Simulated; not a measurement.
Records of electronic-structure calculations.

```xyz
8
Lattice="5.584 0.000 0.000 0.000 3.317 0.000 0.000 0.000 6.301" Properties=species:S:1:pos:R:3 pbc="T T T" subject="GeRh (Pnma): converging λ and the resistivity" method="DFT LDA, scalar-relativistic, plane waves, PAW; PAW set soft_1" program="unnamed code" settings_of_one_run="cutoff 420 eV, 6×10×5 k-mesh, Methfessel-Paxton occupations, smearing width 0.2 eV, 8×12×8 scattering mesh, 2×2×1 q-mesh, PAW set soft 1" cost="13 runs, 78 min in all on 8 threads of Arm Neoverse V2, shared host (the runs of this entry)" notes="The program’s warnings: eigensolver not converged. The q mesh has one point along an axis, so branches along it are rough. The resistivity is not converged: the component that moves most changes by 34 % between the two finest meshes at 300 K. At 800 K the mean free path from ρℓ/ρ falls to about 1.2 nm in the direction where it is shortest, a few atomic spacings, where real metals begin to saturate below the Boltzmann values. In the run quoted no mode is imaginary at the wavevectors of the 2×2×1 mesh; another run of the session found or stopped at an imaginary mode. The q mesh has a single point along one axis, so the branches along it come from the interpolation and are rough. Only scattering by harmonic phonons counts; impurities, grain boundaries and thermal expansion are left out." run="LDA, q 2×2×1, k 6×10×5, scattering 8×12×8 (k mesh 6×10×5)" coupling_constant_lambda="0.513" log_mean_phonon_energy_omega_log="13.5 meV" states_at_the_fermi_level="1.89 states/eV/spin/cell" resistivity_at_300_k="83.4, 15.7, 48.9 μΩ cm (xx, yy, zz)" drude_plasma_energy="2.60, 6.02, 3.59 eV (xx, yy, zz)" resistivity_times_mean_free_path="29.3, 7.13, 17.8 × 10⁻¹⁶ Ω m² (xx, yy, zz)" hall_coefficient_at_300_k="36, 30, 37 (field along x, y, z) × 10⁻¹¹ m³/C" change_between_its_two_finest_scattering_meshes="λ 11 %, resistivity at 300 K 34 %" time_of_that_run="9.6 min"
Ge    4.508    2.488    3.582
Ge    1.076    0.829    2.719
Ge    3.867    0.829    0.432
Ge    1.716    2.488    5.869
Rh    5.548    2.488    1.276
Rh    0.035    0.829    5.025
Rh    2.827    0.829    4.426
Rh    2.757    2.488    1.875
```

[Logs are printed without paths, hosts, clocks, repeated set-up lines and the standing remarks that a program may print on its own settings, such as how far it seeks lower states.]

[Hosts, paths, dates, database ids (printed as entryN), source tags and the programs' standing remarks are cut or masked in the printed files.]
